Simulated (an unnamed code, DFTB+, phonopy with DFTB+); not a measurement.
# H (Cmcm): cheap methods against DFT phonons

What does a cheap method lose on the vibrations of H (Cmcm)?

Method: DFT LDA, scalar-relativistic, plane waves, PAW (first level), in the unnamed code.

## 1. Starting point

Symmetry: Cmcm, No. 63, orthorhombic system. Conventional cell: a = 3.297 Å, b = 5.463 Å, c = 6.314 Å, α = 90.00°, β = 90.00°, γ = 90.00°. H has 1 H at 0.74 Å nearest.

Structure file:

```cif
data_structure
_symmetry_space_group_name_H-M 'Cmcm'
_symmetry_Int_Tables_number 63
_cell_length_a 3.2971
_cell_length_b 5.4634
_cell_length_c 6.3138
_cell_angle_alpha 90.000
_cell_angle_beta 90.000
_cell_angle_gamma 90.000
_cell_volume 113.73
loop_
_atom_site_label
_atom_site_type_symbol
_atom_site_symmetry_multiplicity
_atom_site_Wyckoff_symbol
_atom_site_fract_x
_atom_site_fract_y
_atom_site_fract_z
_atom_site_occupancy
H1 H 8 f 0.50000 0.93219 0.99951 1
```

## 2. A probe with smearing

A cheap run with smearing and empty bands tells whether the crystal has a gap, which sets the smearing width and the k meshes later on.

File input.yaml:

```yaml
crystal:
  lattice:
    - [1.64853186, -2.73168823, 0.0]
    - [1.64853186, 2.73168823, 0.0]
    - [0.0, 0.0, 6.31376862]
  atoms:
    - { symbol: H, position: [0.5678085, 0.4321915, 0.99951495] }
    - { symbol: H, position: [0.4321915, 0.5678085, 0.00048505] }
    - { symbol: H, position: [0.4321915, 0.5678085, 0.49951495] }
    - { symbol: H, position: [0.5678085, 0.4321915, 0.50048505] }
kpoints:
  mp_grid: { grid: [6, 6, 4] }
hamiltonian:
  xc: lda
scf:
  occupations: { method: gaussian, width: 0.1 }
output:
  forces: true
  stress: true
  eigenvalues: true
```

On the command line:

```
$ dft run input.yaml --threads 2 --pin off --max-ram 5120MiB --backend cpu --events-out ev --progress --plain --runs-dir out
```

Numbers of over 12 decimals in the logs are rounded to 6 here.

Output:

```text
Engine: dft, x86_64-unknown-linux-gnu
Pseudopotentials: kind: paw
Pseudopotential: H, paw, valence charge 1, recommended cutoff 420 eV (normal), H.paw
Functional definition: SPW92
  exchange = slater_x
  correlation = pw_c
Crystal: 4 atoms, lattice volume = 56.865 Å³
Basis set: ecut = 420 eV, 1113 PW (Γ)
Bands: 6, of which v1, the nominal top of the filled ones, is band 2 counted from 1 (1 counted from 0)
Symmetry: 8 space group operations
Space group: Cmcm (ITA 63), of the structure as read, at distance tolerance 3.8e-5 Å
k-points: 39 of 144
Non-local potential: H, projectors of the file, l = 0: 2, l = 1: 1
PAW form: soft (Blöchl's): semilocal exchange-correlation on the pseudo side does not see the compensation charge
PAW one-centre angular grid: H, 110 points (default); XC on 64 Gauss nodes
Initial density: superposition of atomic densities (neutral atoms: chi_scale 0, normalization atom), corrected by the library's trained network
[...]
E_ewald      = -13.753766
  E_smearing   = -0.000000  (= −TS)
  E_closure    = 0.000000  (closes the sum)
  Σ components = -62.005339   (vs F -62.005339, Δ=0.00e0)
--- Forces (eV/Å), atoms counted from 1 ---
  atom   1  H      0.00000000    -0.97012013    -0.00821592
  atom   2  H     -0.00000000     0.97012013     0.00821592
  atom   3  H     -0.00000000     0.97012013    -0.00821592
  atom   4  H      0.00000000    -0.97012013     0.00821592
  max |Σ_I F_I| component: 0.00e0 eV/Å
--- Stress (GPa, compression-positive) ---
       -0.441507       0.000000       0.000000
        0.000000       3.413777       0.000000
        0.000000       0.000000      -0.274248
  P = ⅓ Tr σ = 0.8993 GPa (8.993 kbar)
--- Band table (eV; the first three rows and the last of 39) ---
  k-point 0: bands = ["-10.3211", "-9.5628", "0.4071", "3.5931", "8.1687", "8.3200"]
  k-point 1: bands = ["-10.2234", "-9.6898", "0.8450", "3.1135", "8.1216", "8.4305"]
  k-point 2: bands = ["-9.9706", "-9.9706", "1.9483", "1.9483", "8.1715", "8.1715"]
  k-point 38: bands = ["-8.5541", "-8.5541", "0.2585", "0.2585", "6.0183", "6.0183"]
[key lines of the parts left out:]
SCF converged after 6 iterations
Free energy (F): -62.005339 eV
Fermi energy:    -4.388664 eV
```

It took 0.17 s on 2 threads of AMD EPYC 9R45, shared host; peak memory 0.32 GiB.

Numbers from this step:

```
pressure          : 0.8993 GPa
gap on the k-mesh : 7.812 eV
volume per atom   : 14.22 Å³
```

A gap of 7.8 eV opens on this mesh, so the crystal is taken as an insulator; the start stands at 0.90 GPa.

## 3. Rough relaxation

The start is far from rest, so a first relaxation with loose thresholds takes it most of the way.

Changes to input.yaml since step 2:

```diff
@@ -11,3 +11,3 @@
 kpoints:
-  mp_grid: { grid: [6, 6, 4] }
+  mp_grid: { grid: [8, 8, 4] }
 hamiltonian:
@@ -20 +20,6 @@
   eigenvalues: true
+relax:
+  adjacent_minimum: "off"
+  f_tol: 0.05
+  max_steps: 80
+  cell: { stress_tol: 0.5 }
```

Output:

```text
[...]
Crystal: 4 atoms, lattice volume = 56.865 Å³
Basis set: ecut = 420 eV, 1113 PW (Γ)
Bands: 6, of which v1, the nominal top of the filled ones, is band 2 counted from 1 (1 counted from 0)
Symmetry: 8 space group operations
[...]
k-points: 63 of 256
[...]
SCF iter   1: F=—  HF=-62.014619 eV  |F-HF|=—  |Δ(HF+E_count)|=         —  Δρ=7.59e-3  dr2=2.53e-2  ethr=1.77e-3  ⟨swp⟩=3.3  Hψ=2925  notcnv=0
[...]
SCF iter   6: F=-62.005337 eV  HF=-62.005337 eV  |F-HF|=7.82e-13  |Δ(HF+E_count)|=  5.56e-10  Δρ=6.95e-8  dr2=1.47e-12  ethr=7.62e-11  ⟨swp⟩=1.0  Hψ=1071  notcnv=0
SCF 1 converged in 6 iterations: F = -62.005337 eV  dr2 = 1.47e-12
[...]
atom   2  H      0.00000000    -0.04300073    -0.00337773
  atom   3  H      0.00000000    -0.04300073     0.00337773
  atom   4  H     -0.00000000     0.04300073    -0.00337773
  max |Σ_I F_I| component: 6.94e-18 eV/Å
--- Stress (GPa, compression-positive) ---
       -0.184068      -0.000000       0.000000
       -0.000000      -0.390301      -0.000000
        0.000000      -0.000000      -0.227412
  P = ⅓ Tr σ = -0.2673 GPa (-2.673 kbar)
--- Band table (eV; the first three rows and the last of 63) ---
[...]
--- Relaxed structure (23 steps of the walk, 21 accepted, 1 SCFs on fresh bases) ---
  F+E_penalty+E_count = -62.08006976 eV   max|allowed force component| = 4.300e-2 eV/Å   (the final SCF, on the basis selected at the relaxed cell)
  cell:  # Å, volume = 40.1057 Å³
    - [1.470859, -2.348226, 0.0]
    - [1.470859, 2.348226, 0.0]
    - [0.0, 0.0, 5.805841]
  atoms:
    - { symbol: H, position: [0.580570, 0.419430, 0.987113] }
    - { symbol: H, position: [0.419430, 0.580570, 0.012887] }
    - { symbol: H, position: [0.419430, 0.580570, 0.487113] }
    - { symbol: H, position: [0.580570, 0.419430, 0.512887] }
[key lines of the parts left out:]
SCF converged after 4 iterations
Free energy (F): -62.080070 eV
Fermi energy:    -3.526790 eV
```

Run time: 4.7 s. Hardware: 2 threads; peak memory 0.37 GiB; 8.8 s of CPU time.

Relaxation path (22 of 24):

```
step  energy less that of the first step (eV)  largest force component (eV/Å)  pressure (GPa)  volume (Å³)
   1                                   0.0000                          0.9702            0.90        56.87
   2                                  -0.0335                          0.1066           -0.29        55.05
   3                                  -0.0430                          0.0384           -0.49        52.76
   4                                  -0.0637                          0.0477           -0.42        47.24
   5                                  -0.0770                          0.0138           -0.17        42.52
   6                                  -0.0805                          0.0399            0.12        40.06
   8                                  -0.0802                          0.0105           -0.05        40.68
   9                                  -0.0816                          0.0013            0.00        39.82
  10                                  -0.0816                          0.0016            0.00        39.85
  11                                  -0.0817                          0.0024            0.00        39.83
  12                                   0.1088                          1.7928           -4.61        38.65
  13                                  -0.0817                          0.0017            0.00        39.81
  14                                  -0.0818                          0.0149            0.04        39.71
  15                                  -0.0820                          0.0224            0.06        39.59
  16                                  -0.0822                          0.0228            0.06        39.50
  17                                  -0.0824                          0.0163            0.06        39.37
  19                                   0.0908                          1.6860           -4.65        37.24
  20                                  -0.0827                          0.0043            0.02        39.33
  21                                  -0.0824                          0.0043            0.01        39.61
  22                                  -0.0824                          0.0041            0.00        39.68
  23                                  -0.0820                          0.0447           -0.10        40.11
 24*                                  -0.0747                          0.0430           -0.27        40.11
```

Relaxation steps marked * repeat the geometry before them on a plane-wave basis chosen anew for their cell, so energy and pressure can jump there. Other such steps can lie between the rows shown. Relaxation steps 12, 19 were tried and not accepted.

The run keeps the 8 symmetry operations that it works with, so distortions that break them were not tested.

```
     cell as run  before   after   change
           a (Å)   3.191   2.771  -13.2 %
           b (Å)   3.191   2.771  -13.2 %
           c (Å)   6.314   5.806   -8.0 %
           γ (°)  117.78  115.88   -1.6 %
volume (Å³/atom)   14.22   10.03  -29.5 %
```

The atoms that moved most (Å, as changes of fractional coordinates times the final cell):

```
atom     dx      dy      dz  length
  H1  0.000  -0.060  -0.072   0.094
  H4  0.000  -0.060   0.072   0.094
  H2  0.000   0.060   0.072   0.094
  H3  0.000   0.060  -0.072   0.094
```

Final coordinates:

```cif
data_structure
_symmetry_space_group_name_H-M 'P 1'
_symmetry_Int_Tables_number 1
_cell_length_a 2.7708
_cell_length_b 2.7708
_cell_length_c 5.8058
_cell_angle_alpha 90.000
_cell_angle_beta 90.000
_cell_angle_gamma 115.876
_cell_volume 40.11
loop_
_atom_site_label
_atom_site_type_symbol
_atom_site_fract_x
_atom_site_fract_y
_atom_site_fract_z
_atom_site_occupancy
H1 H 0.58057 0.41943 0.98711 1
H2 H 0.41943 0.58057 0.01289 1
H3 H 0.41943 0.58057 0.48711 1
H4 H 0.58057 0.41943 0.51289 1
```

Numbers from this step:

| Property | Result |
| --- | --- |
| pressure | -0.2673 GPa |
| gap on the k-mesh | 6.581 eV |
| volume per atom | 10.03 Å³ |

## 4. Relaxation

Harmonic phonons need atoms free of forces, and the cell at zero pressure is wanted, so the reference level first brings cell and atoms to rest.

File input.yaml:

```yaml
crystal:
  lattice:
    - [1.4708586806, -2.3482255117, 0.0]
    - [1.4708586806, 2.3482255117, 0.0]
    - [0.0, 0.0, 5.8058411242]
  atoms:
    - { symbol: H, position: [0.5805703091, 0.4194296909, 0.9871128178] }
    - { symbol: H, position: [0.4194296909, 0.5805703091, 0.0128871822] }
    - { symbol: H, position: [0.4194296909, 0.5805703091, 0.4871128178] }
    - { symbol: H, position: [0.5805703091, 0.4194296909, 0.5128871822] }
kpoints:
  mp_grid: { grid: [8, 8, 4] }
hamiltonian:
  xc: lda
scf:
  occupations: { method: gaussian, width: 0.02 }
output:
  forces: true
  stress: true
  eigenvalues: true
relax:
  adjacent_minimum: "off"
  f_tol: 0.005
  max_steps: 80
  cell: { stress_tol: 0.05 }
```

Output:

```text
[...]
Crystal: 4 atoms, lattice volume = 40.106 Å³
Basis set: ecut = 420 eV, 781 PW (Γ)
Bands: 6, of which v1, the nominal top of the filled ones, is band 2 counted from 1 (1 counted from 0)
Symmetry: 8 space group operations
[...]
k-points: 63 of 256
[...]
SCF iter   1: F=—  HF=-62.088690 eV  |F-HF|=—  |Δ(HF+E_count)|=         —  Δρ=8.84e-3  dr2=2.23e-2  ethr=1.77e-3  ⟨swp⟩=3.4  Hψ=2938  notcnv=0
[...]
SCF iter   6: F=-62.080070 eV  HF=-62.080070 eV  |F-HF|=1.41e-12  |Δ(HF+E_count)|=  1.22e-10  Δρ=1.12e-7  dr2=2.83e-12  ethr=5.43e-12  ⟨swp⟩=1.0  Hψ=1057  notcnv=0
SCF 1 converged in 6 iterations: F = -62.080070 eV  dr2 = 2.83e-12
[...]
relax step   1: F+E_penalty+E_count = -62.08006976 eV  Δ(F+E_penalty+E_count) = +0.000e0 eV  max|allowed force component| = 4.300e-2 eV/Å  Δτ_max = 0.0000 Å  P = -0.267 GPa  Ω = 40.106 Å³  (6 SCF iters, dr2 threshold 1.00e-7 eV, accepted)
[... from here on, the SCF cycles and remarks between the steps are left out, and one step in 2 is shown ...]
relax step   2: F+E_penalty+E_count = -62.08125570 eV  Δ(F+E_penalty+E_count) = -1.186e-3 eV  max|allowed force component| = 4.619e-3 eV/Å  Δτ_max = 0.0030 Å  P = -0.144 GPa  Ω = 39.647 Å³  energy of the carried Pulay correction = +5.882e-4 eV  (3 SCF iters, dr2 threshold 3.81e-7 eV, accepted)
relax step   4: F+E_penalty+E_count = -62.08564782 eV  Δ(F+E_penalty+E_count) = -1.304e-3 eV  max|allowed force component| = 5.428e-2 eV/Å  Δτ_max = 0.0259 Å  P = -0.060 GPa  Ω = 37.530 Å³  energy of the carried Pulay correction = +3.392e-3 eV  (5 SCF iters, dr2 threshold 8.02e-8 eV, accepted)
relax step   6: F+E_penalty+E_count = -62.08608745 eV  Δ(F+E_penalty+E_count) = -7.413e-7 eV  max|allowed force component| = 2.082e-2 eV/Å  Δτ_max = 0.0072 Å  P = +0.058 GPa  Ω = 37.882 Å³  energy of the carried Pulay correction = +2.915e-3 eV  (4 SCF iters, dr2 threshold 5.23e-9 eV, accepted)
relax step   8: F+E_penalty+E_count = -62.08620430 eV  Δ(F+E_penalty+E_count) = -5.612e-5 eV  max|allowed force component| = 5.272e-3 eV/Å  Δτ_max = 0.0084 Å  P = +0.011 GPa  Ω = 37.909 Å³  energy of the carried Pulay correction = +2.880e-3 eV  (3 SCF iters, dr2 threshold 4.73e-8 eV, accepted)
relax step  10: F+E_penalty+E_count = -62.08623103 eV  Δ(F+E_penalty+E_count) = -7.759e-5 eV  max|allowed force component| = 4.340e-3 eV/Å  Δτ_max = 0.0052 Å  P = +0.005 GPa  Ω = 37.903 Å³  energy of the carried Pulay correction = +2.887e-3 eV  (4 SCF iters, dr2 threshold 9.41e-9 eV, accepted)
relax step  12: F+E_penalty+E_count = -62.08511620 eV  Δ(F+E_penalty+E_count) = -1.255e-3 eV  max|allowed force component| = 4.060e-3 eV/Å  Δτ_max = 0.0093 Å  P = +0.025 GPa  Ω = 37.015 Å³  energy of the carried Pulay correction = +1.177e-3 eV  (5 SCF iters, dr2 threshold 1.13e-8 eV, accepted)
relax step  14: F+E_penalty+E_count = -62.08478999 eV  Δ(F+E_penalty+E_count) = -1.209e-5 eV  max|allowed force component| = 6.072e-4 eV/Å  Δτ_max = 0.0025 Å  P = -0.001 GPa  Ω = 37.302 Å³  energy of the carried Pulay correction = +8.004e-4 eV  (4 SCF iters, dr2 threshold 2.76e-9 eV, accepted)
relax step  15: F+E_penalty+E_count = -62.08400270 eV  Δ(F+E_penalty+E_count) = +7.873e-4 eV  max|allowed force component| = 3.760e-4 eV/Å  Δτ_max = 0.0000 Å  P = -0.010 GPa  Ω = 37.302 Å³  stress off target by 1.52e-2 GPa  SCF on the basis re-selected at this cell (its energy is not comparable with the rows above)  (3 SCF iters)
[...]
SCF converged after 3 iterations
Free energy (F): -62.084003 eV
[...]
Internal energy: -62.084003 eV  (E = F + TS)
E sigma→0 (E₀):  -62.084003 eV
Fermi energy:    -3.304204 eV
[...]
--- Forces (eV/Å), atoms counted from 1 ---
  atom   1  H     -0.00000000     0.00037600     0.00012023
  atom   2  H      0.00000000    -0.00037600    -0.00012023
  atom   3  H      0.00000000    -0.00037600     0.00012023
  atom   4  H     -0.00000000     0.00037600    -0.00012023
  max |Σ_I F_I| component: 5.42e-20 eV/Å
--- Stress (GPa, compression-positive) ---
       -0.015248      -0.000000       0.000000
       -0.000000      -0.003687       0.000000
        0.000000       0.000000      -0.011563
  P = ⅓ Tr σ = -0.0102 GPa (-0.102 kbar)
--- Band table (eV; the first three rows and the last of 63) ---
[...]
--- Relaxed structure (13 steps of the walk, 13 accepted, 2 SCFs on fresh bases) ---
[...]
cell:  # Å, volume = 37.3023 Å³
    - [1.427234, -2.340167, 0]
    - [1.427234, 2.340167, 0]
    - [0, 0, 5.584235]
  atoms:
    - { symbol: H, position: [0.573310, 0.426690, 0.968781] }
    - { symbol: H, position: [0.426690, 0.573310, 0.031219] }
    - { symbol: H, position: [0.426690, 0.573310, 0.468781] }
    - { symbol: H, position: [0.573310, 0.426690, 0.531219] }
```

Run time: 2.5 s. Hardware: 2 threads; peak memory 0.36 GiB.

Step by step:

```
step  energy less that of the first step (eV)  largest force component (eV/Å)  pressure (GPa)  volume (Å³)
   1                                   0.0000                          0.0430           -0.27        40.11
   2                                  -0.0012                          0.0046           -0.14        39.65
   3                                  -0.0043                          0.0172            0.04        38.14
   4                                  -0.0056                          0.0543           -0.06        37.53
   5                                  -0.0060                          0.0092            0.00        37.82
   6                                  -0.0060                          0.0208            0.06        37.88
   7                                  -0.0061                          0.0182            0.05        37.90
   8                                  -0.0061                          0.0053            0.01        37.91
   9                                  -0.0061                          0.0071           -0.03        37.95
  10                                  -0.0062                          0.0043            0.00        37.90
 11*                                  -0.0038                          0.0054           -0.05        37.90
  12                                  -0.0050                          0.0041            0.02        37.02
  13                                  -0.0047                          0.0067           -0.02        37.31
  14                                  -0.0047                          0.0006            0.00        37.30
 15*                                  -0.0039                          0.0004           -0.01        37.30
```

Relaxation steps marked * repeat the geometry before them on a plane-wave basis chosen anew for their cell, so energy and pressure can jump there.

The run keeps the 8 symmetry operations that it works with, so distortions that break them were not tested.

```
conventional cell, symmetrised  before  after  change
                         a (Å)   2.942  2.854  -3.0 %
                         b (Å)   4.696  4.680  -0.3 %
                         c (Å)   5.806  5.584  -3.8 %
              volume (Å³/atom)   10.03   9.33  -7.0 %
```

The atoms that moved most (Å, as changes of fractional coordinates times the final cell):

```
atom     dx      dy      dz  length
  H3  0.000  -0.034  -0.102   0.108
  H4  0.000   0.034   0.102   0.108
  H2  0.000  -0.034   0.102   0.108
  H1  0.000   0.034  -0.102   0.108
```

Final coordinates:

```cif
data_structure
_symmetry_space_group_name_H-M 'P 1'
_symmetry_Int_Tables_number 1
_cell_length_a 2.7411
_cell_length_b 2.7411
_cell_length_c 5.5842
_cell_angle_alpha 90.000
_cell_angle_beta 90.000
_cell_angle_gamma 117.243
_cell_volume 37.30
loop_
_atom_site_label
_atom_site_type_symbol
_atom_site_fract_x
_atom_site_fract_y
_atom_site_fract_z
_atom_site_occupancy
H1 H 0.57331 0.42669 0.96878 1
H2 H 0.42669 0.57331 0.03122 1
H3 H 0.42669 0.57331 0.46878 1
H4 H 0.57331 0.42669 0.53122 1
```

Worked out from the results:

```
pressure          : -0.01017 GPa
gap on the k-mesh : 6.522 eV
volume per atom   : 9.326 Å³
```

(Part 1 of 3 ends here.)

[Host names and launcher messages were left out of these logs when they were recorded.]

[Logs are printed without paths, hosts, clocks, repeated set-up lines and the standing remarks that a program may print on its own settings, such as how far it seeks lower states.]

[Hosts, paths, dates, database ids (printed as entryN), source tags and the programs' standing remarks are cut or masked in the printed files.]
